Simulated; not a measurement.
# Cu_i (void) in ZnS (F-43m), charge +1, part 2 of 2

Aim: the structure, spin and electronic states of Cu_i (void) in ZnS (F-43m) with charge +1. The model is a cell of 54 host atoms with 1 Cu put in.

Plane-wave PAW DFT, r2SCAN; relaxation and single points of a defect supercell at fixed charge in a uniform background.

So far: Starting point; Relaxing the atoms, r2SCAN.

### Step 3. Single point on the relaxed structure

Level of this step: plane-wave PAW DFT, r2SCAN; single point of a charged defect supercell on the structure relaxed with r2SCAN; PAW set soft_1.

The relaxed structure is kept and the sampling changed to a 2×2×2 shifted mesh. This run also reports how far each state near the gap is spread.

The sampling is now a 2×2×2 shifted mesh.

File qp1.point/input.yaml:

```yaml
crystal:
  checkpoint: "../qp1.relax.run"
  host: checkpoint
total_charge: 1
basis:
  ecutwfc: 500
  xc_grid: 2
hamiltonian:
  xc: r2scan
  pseudopotentials: { kind: paw, paw: { folder: soft_1 } }
kpoints:
  mp_grid: { grid: [2, 2, 2], shift: [0.5, 0.5, 0.5] }
scf:
  occupations: { method: fermi_dirac, width: 0.01 }
  max_iter: 60
output:
  forces: true
  eigenvalues: true
  charged_corrections:
    epsilon: 6.09
    static_epsilon: 9.21
    defect_position: [0.083333, 0.75, 0.75]
  eigenstates: { localisation: true }
  populations: true
  band_densities: [{ bands: [v1, v1] }, { bands: [c1, c1] }]
  write_density: true
  write_potential: true
  volumetric_format: npy
  elf: true
checkpoint:
  read: "../qp1.relax.run"
  write: "../qp1.point.run"
  compress: false
  write_wavefunctions: false
  write_every: 100000
```

On the command line:

```sh
> dft run input.yaml --threads 4 --pin off --max-ram 15073MiB --backend cpu --events-out ev --progress --plain --runs-dir out
```

Numbers of over 12 decimals in the logs are rounded to 6 here.

Log:

```text
[...]
crystal.checkpoint: the structure is that of <dir>, a `relax` run, at its step 22: its result, under r2scan at a charge of 1 e; 55 atoms read, 0 with a starting moment; crystal.structure_sha256 for this input is
[...]
Crystal: 55 atoms, lattice volume = 1057.178 Å³
Basis set: ecut = 500 eV, 26813 PW (Γ), exchange–correlation on 180×180×180 points (8 copies of the dense FFT grid, shifted against one another)
Bands: 307, of which v1, the nominal top of the filled ones, is band 252 counted from 1 (251 counted from 0)
Symmetry: 1 space group operations
[...]
k-points: 4 of 8 (time reversal used)
[...]
Stability of the state it starts from, as read at its close in the unpolarized treatment: not read negative (Ritz values of 1 − χ₀K, real part plus size of imaginary part, from 1.0 to 1.4, by its mixing steps under no symmetry)
[...]
SCF iter   9: F=-120940.173400 eV  HF=-120940.173400 eV  |F-HF|=2.18e-9  |Δ(HF+E_count)|=   3.47e-8  Δρ=1.13e-6  dr2=1.28e-8  dr2_τ=1.83e-10  ethr=1.98e-11  ⟨swp⟩=23.2  Hψ=12640  notcnv=0
SCF 1 converged in 9 iterations: F = -120940.173400 eV  dr2 = 1.28e-8
[...]
SCF converged after 9 iterations
Free energy (F): -120940.173400 eV
[...]
Internal energy: -120940.173400 eV  (E = F + TS)
E sigma→0 (E₀):  -120940.173400 eV
Fermi energy:    7.346544 eV
[...]
--- Forces (eV/Å), atoms counted from 1 ---
  atom   1  Zn     0.02276805     0.02794400     0.02731598
  atom   2  S     -0.01911034    -0.03990843    -0.02177954
  [... 2 atoms left out ...]
  atom   5  Zn     0.02604073     0.02732373     0.02788696
  [... 4 atoms left out ...]
  atom  10  S     -0.04182306     0.01193710    -0.03822820
  [... 2 atoms left out ...]
  atom  13  Zn     0.02549734     0.02618788     0.02809519
  [... 2 atoms left out ...]
  atom  16  S     -0.01049790    -0.01065096    -0.01117382
  atom  17  Zn     0.02029272     0.02045914     0.01467284
  [... 17 atoms left out ...]
  atom  35  Zn     0.02706826     0.02694834     0.02819583
  [... 12 atoms left out ...]
  atom  48  S     -0.02143665    -0.02126641    -0.02999984
  [... 3 atoms left out ...]
  atom  52  S      0.01181770    -0.04006693    -0.03706859
  [... 1 atom left out ...]
  atom  54  S     -0.02476995    -0.01923829    -0.03605117
  atom  55  Cu    -0.03079247    -0.03149444    -0.02634922
  max |Σ_I F_I| component: 1.99e-3 eV/Å
--- Charged-cell corrections in eV (Makov–Payne, q = +1.000 e, ε = 6.090 of the electrons, 9.210 with the ions) ---
[...]
E_corr1          = +0.335193  (monopole, q²α_M/2εL)
  F Makov-Payne    = n/a  (the rows are of the electrons' constant alone; dft place-levels tells what screens the charge)
[...]
--- Band table (eV) ---
[...]
[... further k-points left out ...]
--- Löwdin populations: 55 sites ---
  site symbol       q [e]
     0     Zn     10.6702
     1      S      7.1210
  [... 2 atoms left out ...]
     4     Zn     10.6741
  [... 4 atoms left out ...]
     9      S      7.0994
  [... 2 atoms left out ...]
    12     Zn     10.6688
  [... 2 atoms left out ...]
    15      S      7.0949
    16     Zn     10.6739
  [... 17 atoms left out ...]
    34     Zn     10.6741
  [... 12 atoms left out ...]
    47      S      7.1212
  [... 3 atoms left out ...]
    51      S      7.0995
  [... 1 atom left out ...]
    53      S      7.1209
    54     Cu     18.4556
  spilling = 0.010394 (of n_electrons = 504.000000)
--- Band densities, each state counted as filled ---
  window                                       electrons  max residual (eV)  cut levels
  bands: [v1, v1]                               2.000000             3.3e-9           1
  bands: [c1, c1]                               2.000000             1.6e-4           0
```

Run time: 3.4 min. Hardware: 4 threads of Arm Neoverse V1, shared host; peak memory 7.4 GiB; 13 min of CPU time.

Under r2SCAN at a 2×2×2 shifted mesh the largest force component on this structure is 0.04 eV/Å.

From eigenstates.tsv, first k-point; energies on the run's zero. The participation number counts the atoms that a state is spread over, of 55; bands count from 0.

```csv
spin,band,energy (eV),occupation,participation,largest share on,share
both,246,5.362,2.00,11.5,Cu55,0.26
both,247,5.502,2.00,19.4,Cu55,0.18
both,248,5.502,2.00,19.4,Cu55,0.18
both,249,5.521,2.00,5.9,Cu55,0.38
both,250,5.868,2.00,20.6,Cu55,0.16
both,251,5.869,2.00,20.5,Cu55,0.16
both,252,8.818,0.00,36.0,Cu55,0.07
both,253,9.307,0.00,28.1,Cu55,0.12
both,254,9.731,0.00,49.8,Zn23,0.04
both,255,9.835,0.00,46.8,Zn23,0.05
both,256,9.991,0.00,39.9,Zn17,0.05
```

Under r2SCAN at the first k-point of a 2×2×2 shifted mesh, the highest filled state is spread over 21 of 55 atoms, and the lowest empty one, 2.95 eV above it, is spread over 36 of 55 atoms.

Löwdin populations of the atoms near the centre, and their excess over far atoms of the same element, which can also hold differences between inequivalent host sites (the log counts sites from 0):

```csv
atom,distance from the centre (Å),electrons,excess
Cu55,2.27,18.456,-
Zn5,2.36,10.674,0.004
Zn35,2.38,10.674,0.004
Zn17,2.38,10.674,0.004
Zn13,2.38,10.669,-0.001
S52,2.67,7.099,-0.022
S10,2.68,7.099,-0.022
S16,2.69,7.095,-0.027
```

Smooth density of the highest filled band in the ac plane at fractional y = 0.750, through the centre.

Values in units of 1e-2 Å⁻³, 13 rows by 16 columns, each cell a mean:
```
0.0 0.0 0.0 0.0 0.0 0.0 0.0 0.0 0.0 0.0 0.0 0.0 0.0 0.0 0.0 0.0
0.0 0.0 0.0 0.0 0.0 0.0 0.0 0.0 0.0 0.0 0.0 0.0 0.0 0.0 0.0 0.0
0.0 0.0 0.0 0.0 0.0 0.0 0.0 0.0 0.0 0.0 0.0 0.0 0.0 0.0 0.0 0.0
0.0 0.0 0.0 0.0 0.1 0.1 0.0 0.0 0.0 0.0 0.0 0.0 0.0 0.0 0.1 0.1
0.1 0.2 0.4 0.1 0.1 0.1 0.1 0.0 0.0 0.0 0.0 0.0 0.0 0.0 0.1 0.2
0.1 0.0 1.2 1.1 0.1 0.1 0.0 0.0 0.0 0.0 0.0 0.0 0.0 0.0 0.0 0.1
0.0 0.0 0.4 1.7 0.7 0.2 0.0 0.0 0.0 0.0 0.0 0.0 0.0 0.0 0.0 0.0
0.0 0.0 0.0 0.0 0.1 0.1 0.0 0.0 0.0 0.0 0.0 0.0 0.0 0.0 0.0 0.0
0.0 0.0 0.0 0.1 0.1 0.1 0.0 0.0 0.0 0.0 0.0 0.0 0.0 0.0 0.0 0.0
0.0 0.0 0.0 0.0 0.1 0.1 0.1 0.0 0.0 0.0 0.0 0.0 0.0 0.0 0.0 0.0
0.0 0.0 0.0 0.0 0.0 0.0 0.0 0.0 0.0 0.0 0.0 0.0 0.0 0.0 0.0 0.0
0.0 0.0 0.0 0.0 0.0 0.0 0.0 0.0 0.0 0.0 0.0 0.0 0.0 0.0 0.0 0.0
0.0 0.0 0.0 0.0 0.0 0.0 0.0 0.0 0.0 0.0 0.0 0.0 0.0 0.0 0.0 0.0
```
Columns run along a (11.4 Å), rows up along c (11.4 Å).

Smooth density of the lowest empty band in the ac plane at fractional y = 0.750, through the centre.

Ten steps, logarithmic in the rise over the least value, from '_' (0.00 × 1e-2 Å⁻³) to '@' (2.13 × 1e-2 Å⁻³), each cell a mean:
```
::::::::::::::----::::::::::::::::::::::::::----::::::..........
::::::::....::::------::::....______....::::------::........::::
------::......::::------::::..________..::--------::::......::::
--====--::......::--====----::________..::--======--::::....::--
====++====--::::::--========--::..____..::--==++++====--::..::--
++++****++==----::--====++++==--::......::--==++++++==----::--==
++**######**++==----======++====----::::::--====++++====------==
**##%%%%%%%%##**==----============----::::--============------==
**##%%@@@@@@@@%%##++--------------------::::------------------==
**##%%@@@@@@@@@@@@##**==----::::::::--------------::::::::::--==
**##%%@@@@@@@@@@@@@@##**==--::......::::--------::::......::--==
++**%%@@@@@@@@@@@@@@%%##**==--::........::::::::::::........::==
==**##%%@@@@@@@@@@@@@@%%##**==--::......::::::::::::........::--
==++**####%%@@@@@@@@%%%%##**++==--::::::::::::::::::::::::::::--
--==++++**####%%%%%%####****++====--::::::::::::::::::::::::::--
----======++++**********++++====----::::::::::::::::::::::::::::
::------------============------::::::::....::::................
::::::::..::::::::----------::....................__________....
::::::..........::::--------::::..........::::....__________....
::::::::........::--========----::........::::::....__________..
::::::::::::..::::--====++++====--::::::::::::::::::....____....
::::::::::::::::----====++++++====------::::::::::::::..........
::::::::::::--------================------------::::::::::..::::
::::::::::::--------------======----------------::::::::::....::
```
Columns run along a (11.4 Å), rows up along c (11.4 Å).

ELF in the ac plane at fractional y = 0.750, through the centre. It is the smooth field of the valence electrons, not physical close to the nuclei.

Ten even steps from '_' (0.01) to '@' (0.20), each cell a mean:
```
####++--::::==**####**##**==::::--++####**####**--::::--**####**
####**====**++++**########++==++**++++**######**====++++++**####
##**++==++@@@@##++++**##**++==**@@@@**++**####**====%%@@%%++++**
--==--::--##@@%%++--------::::==%%@@%%++----==--::--++@@@@**==--
________..--++++==--..________..==++++==::..______..::==++++--..
..________..--==++==::..______..::==++==--::________..--==++==--
==::..__..::++********==::____..==****##**++--..____::++********
##++==----==**##########++::__..--**########**==..__::++**######
####**********##########**==::::--++####**####**--::::--**######
######********##########**++==++++++++**######**====++++++****##
******************####****====**@@@@**++++**##**====##@@##++++**
----==++************++==--::::==%%@@%%==----==--::--**@@@@**--::
____..::++**********++::..____..--++++==::..______..::==++++--..
..______::==********++::______..::==++==--::________..--==++==--
++::______::++######**==..____..==**####**++--..____::++**####**
##**--..__::++########**==..__..--**########**==..__..++########
####++::::::==**########**==::::--++####**####**--::::--**####**
####**====**++++**######**++==++**++++**######**++==++++++**####
####++==++@@@@##++++**##**++==**@@%%**++**####**====%%@@%%++++**
--==--::--##@@%%++----====--::==%%@@%%==----==--::--++@@@@**==--
________..--++++==::..________..--++++==::..______..::==++++--..
..________::--======::..______..::==++==--..________..--==++==--
++::______::++**##****==..____..==****##**++--..____..++**####**
##**--..__::++##########++::__..--**########**--..__..++########
```
Columns run along a (11.4 Å), rows up along c (11.4 Å).

From the caveats of place-levels on the r2SCAN run of this state at a 2×2×2 shifted mesh, each cut to its opening words:

- charge +1: it parts from the run at its places by a charge that spreads by about 2 Å along one vector (1.6 Å or more is wide), by its potential at epsilon 6.09, taken for [...]
- charge +1: its alignment with the host at atomic sites is doubtful: the mean over the far sites moves by +0.0513 eV from their farther parts to their nearer, more than [...]
- charge +1: its displacements don't fall off away from the defect: farther atoms stand 0.021 Å off the host's places

### Step 4. Results

```json
{
 "charge": "+1",
 "total moment": "none, the run has no spin polarisation",
 "energy gained in the first finished relaxation of this state as set up": "1.67 eV, from the start as set up",
 "largest displacement from the places given at the start": "2.28 Å",
 "neighbours of Cu55": "S 2.33, S 2.36, S 2.36, S 2.36, Zn 2.76, Zn 2.76, Zn 2.76, Zn 2.81, Zn 2.81, Zn 2.81 Å",
 "highest filled state at the first k-point": "spread over 21 of 55 atoms",
 "lowest empty state at the first k-point": "2.95 eV above it, spread over 36 of 55 atoms"
}
```

What this shows: At charge +1 the cell relaxes by 1.67 eV from its start (a figure that depends in part on that start) in its first finished relaxation; after the last one (r2SCAN) atoms stand up to 2.28 Å from the places given at the start; at the first k-point the highest filled state is spread over 21 of 55 atoms and the lowest empty one lies 2.95 eV above it. place-levels (r2SCAN) holds charge +1 at 0 μB, and puts (+2/+1) at -0.46 eV (with band filling) and (+1/0) at 2.70 eV (with band filling) above the valence top, with a gap of 2.70 eV. The energy fell by 1.670 eV from the randomly displaced start; against the sites as typed, Cu55 ends farthest off, by 2.28 Å, once the mean shift is taken out. Cu55 ends 2.27 Å from where it was put, so the defect's name tells the start alone. Against a neutral run at the same places, place-levels reads the difference in charge as wide (1.99 Å where it is widest against the cell, wide from 1.62 Å); the carrier so read can be that of either run. What this leaves open: r2SCAN makes the gap too small and tends to spread out bound carriers.

[Logs are printed without paths, hosts, clocks, repeated set-up lines and the standing remarks that a program may print on its own settings, such as how far it seeks lower states.]

[Hosts, paths, dates, database ids (printed as entryN), source tags and the programs' standing remarks are cut or masked in the printed files.]

[A defect's name tells the site on which it was built; relaxed atoms can leave that site.]

[For some hosts the program warned that the k-mesh of the response run may be too coarse for force constants and the static dielectric constant; such warnings are not shown here.]
